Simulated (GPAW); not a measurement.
# O K-edge XANES of TiZnO3 (R-3), part 2 of 3

Aim: the near-edge shape at the O K edge of TiZnO3 (R-3), and what the core hole does to it.

GPAW 26.7.0; X-ray absorption from dipole matrix elements to empty bands, plane-wave PAW LDA.

So far. Step 2 (Ground state of the crystal): The mesh shows a gap of 3.02 eV, so the hole is first treated in a charged cell, without the excited electron. Step 3 (Spectrum without a core hole, O atom 5): Main maxima below 24 eV (height): 0.8 eV (1.77), 3.2 eV (2.13), 4.4 eV (1.75), 7.8 eV (1.16), 9.4 eV (1.20) and 12.4 eV (1.43). A K edge sees empty p states; the first features are O p mixed into the empty d states of the Ti neighbours, and the broad ones above probably into the cations' higher empty bands.

### 5. Spectrum with FCH, O atom 5

The holes are 5.6 Å apart. In GPAW the data set carries the hole's charge, so charge=0 means a charged cell and charge=-1 a neutral one. The excited electron is left out and a uniform background balances the charge. After the field has converged, empty bands are computed with the density fixed and the dipole matrix elements are summed.

xas.py reads:

```python
import numpy as np
from ase import Atoms
from ase.parallel import parprint, paropen
from gpaw import GPAW, PW, FermiDirac, Mixer, MixerDif, setup_paths
from gpaw.test import gen
setup_paths.insert(0, '.')
gen('O', name='fch1s', xcname='LDA', corehole=(1, 0, 1), write_xml=True)
from gpaw.mpi import world
world.barrier()

atoms = Atoms('Zn6Ti6O18',
    cell=[[0, -2.96134515, 4.69462364],
     [0, 5.9226903, 4.69462364],
     [-7.69380039, -4.44201773, 0]],
    scaled_positions=[[0.721352, 0.360676, 0],
     [0.05468533, 0.02734267, 0.33333333],
     [0.38801867, 0.69400933, 0.66666667],
     [0.278648, 0.639324, 0],
     [0.61198133, 0.30599067, 0.33333333],
     [0.94531467, 0.97265733, 0.66666667],
     [0.291204, 0.145602, 0],
     [0.62453733, 0.81226867, 0.33333333],
     [0.95787067, 0.47893533, 0.66666667],
     [0.708796, 0.854398, 0],
     [0.04212933, 0.52106467, 0.33333333],
     [0.37546267, 0.18773133, 0.66666667],
     [0.71373067, 0.55000133, 0.88677067],
     [0.047064, 0.216668, 0.220104],
     [0.38039733, 0.88333467, 0.55343733],
     [0.08447467, 0.17925733, 0.87124267],
     [0.417808, 0.845924, 0.204576],
     [0.75114133, 0.51259067, 0.53790933],
     [0.72925867, 0.53447333, 0.24198667],
     [0.062592, 0.20114, 0.57532],
     [0.39592533, 0.86780667, 0.90865333],
     [0.91552533, 0.82074267, 0.12875733],
     [0.24885867, 0.48740933, 0.46209067],
     [0.582192, 0.154076, 0.795424],
     [0.28626933, 0.44999867, 0.11322933],
     [0.61960267, 0.11666533, 0.44656267],
     [0.952936, 0.783332, 0.779896],
     [0.27074133, 0.46552667, 0.75801333],
     [0.60407467, 0.13219333, 0.09134667],
     [0.937408, 0.79886, 0.42468]],
    pbc=True)
atoms.calc = calc = GPAW(legacy_gpaw=True, mode=PW(500), xc='LDA', setups={12: 'fch1s'},
    kpts={'size': (3, 2, 2), 'gamma': True}, occupations=FermiDirac(0.02),
    charge=0, mixer=Mixer(0.1, 5, 50), maxiter=150,
    convergence={'density': 0.0001}, txt='scf.txt')
energy = atoms.get_potential_energy() + calc.get_reference_energy()
ef = calc.get_fermi_level()
out = dict(energy=energy, fermi=ef, forces=atoms.get_forces().tolist())
parprint(f'all-electron energy {energy:.4f} eV, Fermi level {ef:.4f} eV')
ev = np.array([[calc.get_eigenvalues(k, s) for k in range(len(calc.get_ibz_k_points()))] for s in range(calc.get_number_of_spins())])
out['homo'], out['lumo'], out['counts'] = ev[ev < ef].max(), ev[ev > ef].min(), sorted(set((ev < ef).sum((0, 2)).tolist()))
out['filled'] = (ev[:, 0] < ef).sum(1).tolist()

from ase.units import Ha
from gpaw.xas import dipole_matrix_elements
nb = int(calc.get_number_of_electrons() / 2) + 223
top, nb = nb, nb + 8 + nb // 12
nscf = calc.fixed_density(kpts={'size': (3, 3, 2), 'gamma': True}, nbands=nb,
    convergence={'bands': top, 'eigenstates': 1e-5}, maxiter=60, txt='nscf.txt')
cell = atoms.cell.array
ops = [cell.T @ U.T @ np.linalg.inv(cell.T) for U in nscf.wfs.kd.symmetry.op_scc]
filled = [126]  # bands filled in the ground state, by spin
E = np.arange(-6, 34, 0.1)
fwhm = np.interp(E, [4, 25], [0.9, 3.5])
Y, X, zero, highest = 0, 0, 1e9, 1e9
for spin in range(nscf.get_number_of_spins()):
    wfs = nscf.wfs
    A = dipole_matrix_elements(wfs.setups[12])
    eps = np.zeros((wfs.kd.nibzkpts, nb))
    d = np.zeros((3, A.shape[1], wfs.kd.nibzkpts, nb), complex)
    for kpt in wfs.kpt_u:
        if kpt.s == spin and 12 in kpt.P_ani:
            eps[kpt.k] = kpt.eps_n * Ha
            d[:, :, kpt.k] = (kpt.weight * wfs.nspins / 2) ** 0.5 * np.inner(A, kpt.P_ani[12])
    world.sum(eps)
    world.sum(d)
    T = np.einsum('amkn,bmkn->abkn', d, d.conj()).real
    T = sum(np.einsum('ai,ijkn,bj->abkn', R, T, R) for R in ops) / len(ops)
    empty = np.ones_like(eps, bool) & (np.arange(nb) >= filled[spin])
    zero, highest = min(zero, eps[empty].min()), min(highest, eps[:, top - 1].min())
    lines = [(eps, T, empty)] if spin == 0 else lines + [(eps, T, empty)]
for eps, T, empty in lines:
    f = np.einsum('aakn->akn', T).reshape(3, -1)
    x = eps.ravel() - zero
    w = np.interp(x, E, fwhm) / 2.35482
    g = np.exp(-0.5 * ((E[:, None] - x) / w) ** 2) / (w * (2 * np.pi) ** 0.5)
    Y = Y + (f * empty.ravel()) @ g.T
    X = X + (f * ~empty.ravel()) @ g.T
out.update(E=E.round(2).tolist(), xas=Y.tolist(), xes=X.tolist(), zero=zero, valid=highest - zero, nk=len(eps), nb=nb)
for i in range(0, len(E), 10):
    parprint(f'{E[i]:7.2f}', *(f'{v:10.3e}' for v in Y[:, i]))
import json
with paropen('out.json', 'w') as f:
    json.dump(out, f)
```

Run with:

```bash
$ OMP_NUM_THREADS=1 mpirun -n 4 gpaw python xas.py
```

Numbers of over 12 decimals in the logs are rounded to 6 here.

Output:

```text
Input parameters:
  convergence: {density: 0.0001}
  kpts: {gamma: True,
         size: (3, 2, 2)}
  maxiter: 150
  mixer: {backend: pulay,
          beta: 0.1,
          method: separate,
          nmaxold: 5,
          weight: 50}
  mode: {ecut: 500.0,
         name: pw}
  occupations: {fixmagmom: False,
                name: fermi-dirac,
                width: 0.02}
  setups: {12: fch1s}

Initialize ...

[... PAW data sets ...]

Reference energy: -467722.783083  # eV

Spin-paired calculation

[... convergence settings ...]
Symmetries present (total): 1
  [... symmetry matrices ...]

12 k-points: 3 x 2 x 2 Monkhorst-Pack grid + [0.000000,1/4,1/4]
8 k-points in the irreducible part of the Brillouin zone
       k-points in crystal coordinates                weights
   0:     0.00000000    0.00000000    0.00000000          1/12
   1:     0.00000000    0.00000000    0.50000000          1/12
   2:     0.00000000    0.50000000    0.00000000          1/12
   3:     0.00000000    0.50000000    0.50000000          1/12
   4:     0.33333333    0.00000000    0.00000000          2/12
   5:     0.33333333    0.00000000    0.50000000          2/12
   6:     0.33333333    0.50000000    0.00000000          2/12
   7:     0.33333333    0.50000000    0.50000000          2/12

Wave functions: Plane wave expansion
  Cutoff energy: 500.000 eV
  Number of coefficients (min, max): 8105, 8164
  Pulay-stress correction: 0.000000 eV/Ang^3 (de/decut=0.000000)
  Using FFTW library
  Wavefunction extrapolation:
    Improved wavefunction reuse through dual PAW basis

Occupation numbers: Fermi-Dirac:
  width: 0.0200  # eV

Eigensolver
   Davidson(niter=2)

Densities:
  Coarse grid: 30*40*48 grid
  Fine grid: 60*80*96 grid
  Total Charge: 1.000000

Density mixing:
  Method: separate
  Backend: pulay
  Linear mixing parameter: 0.1
  old densities: 5
  Width of damping distribution: 1.1
  Damping of long wavelength oscillations: 50

[... Hamiltonian set-up ...]
Number of atoms: 30
Number of atomic orbitals: 204
Number of bands in calculation: 156
Number of valence electrons: 252
Bands to converge: occupied

... initialized

Initializing position-dependent things.

Density initialized from atomic densities
Creating initial wave functions:
  156 bands from LCAO basis set

              Zn          O  Ti
                   O
           O      O   Ti O

          O  Ti O     O      Zn
         O    Zn           Zn
                    Zn    O
                  O   Ti
            O           O  Ti
         O       O     O
             TiO
         O          Zn

Atomic positions and initial magnetic moments

Positions:
   0 Zn     0.000000   -0.000000    5.079714    ( 0.0000,  0.0000,  0.0000)
   1 Zn    -2.564600   -1.480673    0.385091    ( 0.0000,  0.0000,  0.0000)
   2 Zn    -5.129200   -0.000000    5.079714    ( 0.0000,  0.0000,  0.0000)
   3 Zn     0.000000    2.961345    4.309533    ( 0.0000,  0.0000,  0.0000)
   4 Zn    -2.564600   -1.480673    4.309533    ( 0.0000,  0.0000,  0.0000)
   5 Zn    -5.129200   -0.000000    9.004157    ( 0.0000,  0.0000,  0.0000)
   6 Ti     0.000000    0.000000    2.050640    ( 0.0000,  0.0000,  0.0000)
[...]
27 O     -5.832003   -1.411697    3.456501    ( 0.0000,  0.0000,  0.0000)
  28 O     -0.702803   -1.411697    3.456501    ( 0.0000,  0.0000,  0.0000)
  29 O     -3.267403    0.068976    8.151125    ( 0.0000,  0.0000,  0.0000)

Unit cell:
           periodic     x           y           z      points  spacing
  1. axis:    yes    0.000000   -2.961345    4.694624    30     0.1732
  2. axis:    yes    0.000000    5.922690    4.694624    40     0.1688
  3. axis:    yes   -7.693800   -4.442018    0.000000    48     0.1603

  Lengths:   5.550591   7.557629   8.884035
  Angles:  113.068741  74.528473  83.841402

Effective grid spacing dv^(1/3) = 0.1773

iter:   1  -289.464230
iter:   2  -270.610232   -0.45  -0.97
iter:   3  -254.747951   -0.15  -1.08
iter:   4  -254.015748   -1.24  -1.41
iter:   5  -253.411538   -1.29  -1.42
iter:   6  -253.022072   -1.45  -1.65
iter:   7  -252.742173   -1.73  -1.99
iter:   8  -252.671927   -2.78  -2.47
iter:   9  -252.651035c  -3.38  -2.49
iter:  10  -252.648739c  -4.06  -2.76
iter:  11  -252.646851c  -4.42  -2.97
iter:  12  -252.646355c  -4.85  -3.22
iter:  13  -252.646105c  -5.10  -3.49
iter:  14  -252.646034c  -5.89  -3.70
iter:  15  -252.645984c  -5.78  -3.72
iter:  16  -252.645975c  -6.47  -3.84
iter:  17  -252.645957c  -6.64  -3.96
iter:  18  -252.645956c  -7.53c -4.54c

Converged after 18 iterations.

Dipole moment: (-0.442911, -0.412311, 0.258404) |e|*Ang

Energy contributions relative to reference atoms: (reference = -467722.783083)

Kinetic:       +161.414619
Potential:     -200.624518
External:        +0.000000
XC:            -214.292793
Entropy (-ST):   -0.000000
Local:           +0.856736
SIC:             +0.000000
--------------------------
Free energy:   -252.645956
Extrapolated:  -252.645956

Showing only first 2 kpts
 Kpt  Band  Eigenvalues  Occupancy
  0   124      4.16617    2.00000
  0   125      4.18555    2.00000
  0   126      7.04026    0.00000
  0   127      7.09566    0.00000

  1   124      4.21196    2.00000
  1   125      4.25708    2.00000
  1   126      7.05061    0.00000
[...]
Fermi level: 5.52312

Gap: 2.704 eV
Transition (v -> c):
  (s=0, k=2, n=125, [0.00, 0.50, 0.00]) -> (s=0, k=2, n=126, [0.00, 0.50, 0.00])
No difference between direct/indirect transitions

Forces in eV/Ang:
  0 Zn   -0.79337   -1.41663   -0.76468
  1 Zn    0.06909    0.04855   -0.02265
  2 Zn    0.10004    0.26499    0.10491
  3 Zn   -0.65185    0.73142   -0.83623
  4 Zn    0.07428   -0.08863   -0.08688
  5 Zn    0.11248   -0.04702   -0.09714
  6 Ti   -0.24880    0.04114   -0.06406
[...]
27 O    -0.40033    0.34999   -0.04248
 28 O     0.23036   -0.57649   -0.27782
 29 O    -0.00418   -0.06178   -0.10046
Scalar-relativistic atomic LDA calculation for O (Oxygen, Z=8)
Core hole in 1s state (1s occupation: 1.0)
300 radial gridpoints.
|------------------------------------------------|
|------------------------------------------------|
[... the atom generator's iteration count ...]

Energy contributions:
-------------------------
Kinetic:      +54.046737
XC:            -5.876031
Potential:   -102.458324
-------------------------
Total:        -54.287618

state      eigenvalue         ekin         rmax
-----------------------------------------------
1s^1.0 :   -21.731873    30.611423        0.127
2s^2.0 :    -1.594915     4.066245        0.801
2p^4.0 :    -1.067100     3.825706        0.682
-----------------------------------------------
(units: Bohr and Hartree)

Generating PAW setup
Kinetic energy of the core from tauc = 30.636371
Cutoffs:
rc(s)=1.300
rc(p)=1.130
rc(d)=1.170
rc(vbar)=1.300
rc(comp)=1.260
rc(nct)=1.300

Kinetic energy of the core states: 30.611423
Charge: 1.0
Core electrons: 1.0
Valence electrons: 6.0
Pseudo-core charge: 0.000198
Shape function alpha=6.299
Pseudo-electron charge 5.280306
state    eigenvalue         norm
--------------------------------
2s(2) :    -1.594915     1.065643
*s    :    -0.594915
2p(4) :    -1.067100     0.787205
*p    :    -0.067100
*d    :     0.000000
--------------------------------

Diagonalizing with gridspacing h=0.050

state   all-electron     PAW
-------------------------------
2s:      -1.594915    -1.596334
2p:      -1.067100    -1.073375
*d:                   -0.060686
*f:                   -0.013559
-------------------------------
all-electron energy -467975.4290 eV, Fermi level 5.5231 eV
[...]
31.00  6.533e-05  5.682e-05  5.852e-05
  32.00  6.570e-05  6.345e-05  6.695e-05
  33.00  6.779e-05  6.729e-05  7.261e-05
```

The job ended after 5.4 min (4 MPI ranks of Intel Xeon 6975P-C (Granite Rapids), shared host; peak memory 0.75 GiB).

The O K spectrum, O atom 5, full core hole (charged cell) (energy from the lowest empty level; intensity scaled to a mean of 1 over the first 20 eV; polarised curves are means over the symmetry-equivalent atoms):

```tsv
E (eV)	isotropic	ε ⊥ c	ε ∥ c
-2.0	0.00	0.00	0.00
-1.5	0.00	0.00	0.00
-1.0	0.02	0.01	0.04
-0.5	0.33	0.20	0.60
0.0	1.23	0.91	1.88
0.5	1.39	1.32	1.51
1.0	0.93	1.01	0.78
1.5	0.49	0.55	0.36
2.0	0.86	1.02	0.54
2.5	2.03	2.15	1.79
3.0	2.12	2.08	2.20
3.5	1.39	1.51	1.15
4.0	1.33	1.56	0.89
4.5	1.37	1.45	1.20
5.0	0.70	0.65	0.78
5.5	0.41	0.32	0.60
6.0	0.74	0.55	1.10
6.5	1.12	0.97	1.41
7.0	1.22	1.25	1.17
7.5	1.22	1.38	0.91
8.0	1.26	1.46	0.85
8.5	1.25	1.47	0.82
9.0	1.23	1.41	0.87
9.5	1.25	1.34	1.07
10.0	1.23	1.18	1.34
10.5	1.21	0.99	1.64
11.0	1.26	0.92	1.92
11.5	1.34	1.01	1.99
12.0	1.34	1.13	1.76
12.5	1.25	1.20	1.36
13.0	1.11	1.17	0.99
13.5	0.94	1.05	0.71
14.0	0.78	0.91	0.52
14.5	0.65	0.78	0.40
15.0	0.57	0.68	0.35
15.5	0.53	0.61	0.35
16.0	0.51	0.58	0.37
16.5	0.52	0.58	0.40
17.0	0.54	0.60	0.42
17.5	0.57	0.64	0.43
18.0	0.59	0.67	0.45
18.5	0.61	0.67	0.47
19.0	0.60	0.65	0.50
19.5	0.58	0.61	0.54
20.0	0.57	0.57	0.59
20.5	0.58	0.55	0.65
21.0	0.60	0.55	0.71
21.5	0.63	0.56	0.76
22.0	0.65	0.58	0.79
22.5	0.67	0.60	0.82
23.0	0.70	0.62	0.85
23.5	0.73	0.65	0.88
24.0	0.76	0.69	0.91
24.5	0.80	0.73	0.94
25.0	0.83	0.77	0.95
25.5	0.85	0.81	0.95
26.0	0.87	0.85	0.93
26.5	0.88	0.88	0.89
27.0	0.89	0.91	0.85
27.5	0.88	0.92	0.81
28.0	0.88	0.93	0.77
28.5	0.88	0.94	0.75
29.0	0.88	0.94	0.76
29.5	0.89	0.94	0.78
30.0	0.91	0.95	0.82
30.5	0.94	0.97	0.88
31.0	0.98	0.99	0.95
31.5	1.02	1.02	1.02
32.0	1.06	1.05	1.09
```

Main maxima below 24 eV (height): 0.3 eV (1.46), 2.8 eV (2.27), 4.3 eV (1.45), 8.2 eV (1.26) and 11.8 eV (1.35). 

The hole costs E(hole) − E(ground) = 527.54 eV, and the lowest empty level of the hole cell on the spectrum's mesh lies at 7.00 eV, which puts the zero at 534.54 eV. One term is added: -8.83 eV, since the hole is spin-paired here and a spin-polarised one costs that much less in the free atom (computed apart). The photon energy is then 525.71 eV. The functional and the charged cell's background leave an error in such absolute values: in the free atom LDA prices this hole 4.1 eV below PBE (computed apart), and PBE is itself good to a few eV.

### 6. Reference energy of the cell

The cell and mesh change for the next run, so it gets a reference energy of its own.

scf.py reads:

```python
import numpy as np
from ase import Atoms
from ase.parallel import parprint, paropen
from gpaw import GPAW, PW, FermiDirac, Mixer, MixerDif, setup_paths
from gpaw.test import gen
setup_paths.insert(0, '.')
gen('O', name='nch1s', xcname='LDA', corehole=(1, 0, 0), write_xml=True)
from gpaw.mpi import world
world.barrier()

atoms = Atoms('Zn2Ti2O6',
    cell=[[-5.12920026, 0, 0],
     [2.56460013, -4.44201773, 0],
     [2.56460013, 1.48067258, 4.69462364]],
    scaled_positions=[[0.721352, 0.360676, 0.082028],
     [0.278648, 0.639324, 0.917972],
     [0.291204, 0.145602, 0.436806],
     [0.708796, 0.854398, 0.563194],
     [0.487272, 0.0505, 0.263732],
     [0.82696, 0.77646, 0.263732],
     [0.213232, 0.436772, 0.263732],
     [0.17304, 0.22354, 0.736268],
     [0.512728, 0.9495, 0.736268],
     [0.786768, 0.563228, 0.736268]],
    pbc=True)
atoms.calc = calc = GPAW(legacy_gpaw=True, mode=PW(500), xc='LDA', setups={4: 'nch1s'},
    kpts={'size': (3, 3, 3), 'gamma': True}, occupations=FermiDirac(0.02),
    charge=0, mixer=Mixer(0.1, 5, 50), maxiter=150,
    convergence={'density': 0.0001}, txt='scf.txt')
energy = atoms.get_potential_energy() + calc.get_reference_energy()
ef = calc.get_fermi_level()
out = dict(energy=energy, fermi=ef, forces=atoms.get_forces().tolist())
parprint(f'all-electron energy {energy:.4f} eV, Fermi level {ef:.4f} eV')
ev = np.array([[calc.get_eigenvalues(k, s) for k in range(len(calc.get_ibz_k_points()))] for s in range(calc.get_number_of_spins())])
out['homo'], out['lumo'], out['counts'] = ev[ev < ef].max(), ev[ev > ef].min(), sorted(set((ev < ef).sum((0, 2)).tolist()))
out['filled'] = (ev[:, 0] < ef).sum(1).tolist()
import json
with paropen('out.json', 'w') as f:
    json.dump(out, f)
```

Run with:

```bash
$ OMP_NUM_THREADS=1 mpirun -n 4 gpaw python scf.py
```

Output:

```text
Input parameters:
  convergence: {density: 0.0001}
  kpts: {gamma: True,
         size: (3, 3, 3)}
  maxiter: 150
  mixer: {backend: pulay,
          beta: 0.1,
          method: separate,
          nmaxold: 5,
          weight: 50}
  mode: {ecut: 500.0,
         name: pw}
  occupations: {fixmagmom: False,
                name: fermi-dirac,
                width: 0.02}
  setups: {4: nch1s}

Initialize ...

[...]
2s(2) :    -0.872866     1.079797
*s    :     0.127134
2p(4) :    -0.337925     0.876472
*p    :     0.662075
*d    :     0.000000
--------------------------------

Diagonalizing with gridspacing h=0.050

state   all-electron     PAW
-------------------------------
2s:      -0.872866    -0.873954
2p:      -0.337925    -0.341740
*d:                    0.050276
*f:                    0.077289
-------------------------------
all-electron energy -156167.6381 eV, Fermi level 5.7856 eV
[key lines of the parts left out:]
Converged after 17 iterations.
Dipole moment: (0.000000, -0.000000, -0.000000) |e|*Ang
Free energy:    -76.488212
Fermi level: 5.78562
```

Wall time 17 s (4 MPI ranks); peak memory 0.26 GiB.

Reference energy: -156167.638 eV with the cores included.

[end of part 2 of 3]

[Banner, clock and machine lines of the logs are left out without a mark of their own.]

[Logs are printed without paths, hosts, clocks, repeated set-up lines and the standing remarks that a program may print on its own settings, such as how far it seeks lower states.]

[Hosts, paths, dates, database ids (printed as entryN), source tags and the programs' standing remarks are cut or masked in the printed files.]

[Lists of maxima count a maximum above −3 eV only where it reaches 4 % of the highest in the window and stands out from its surroundings by 2 % of it (1.5 % where it reaches 55 %); shoulders and weaker maxima are passed over, and of the rest the first, up to two pre-edge ones and the few strongest are named.]
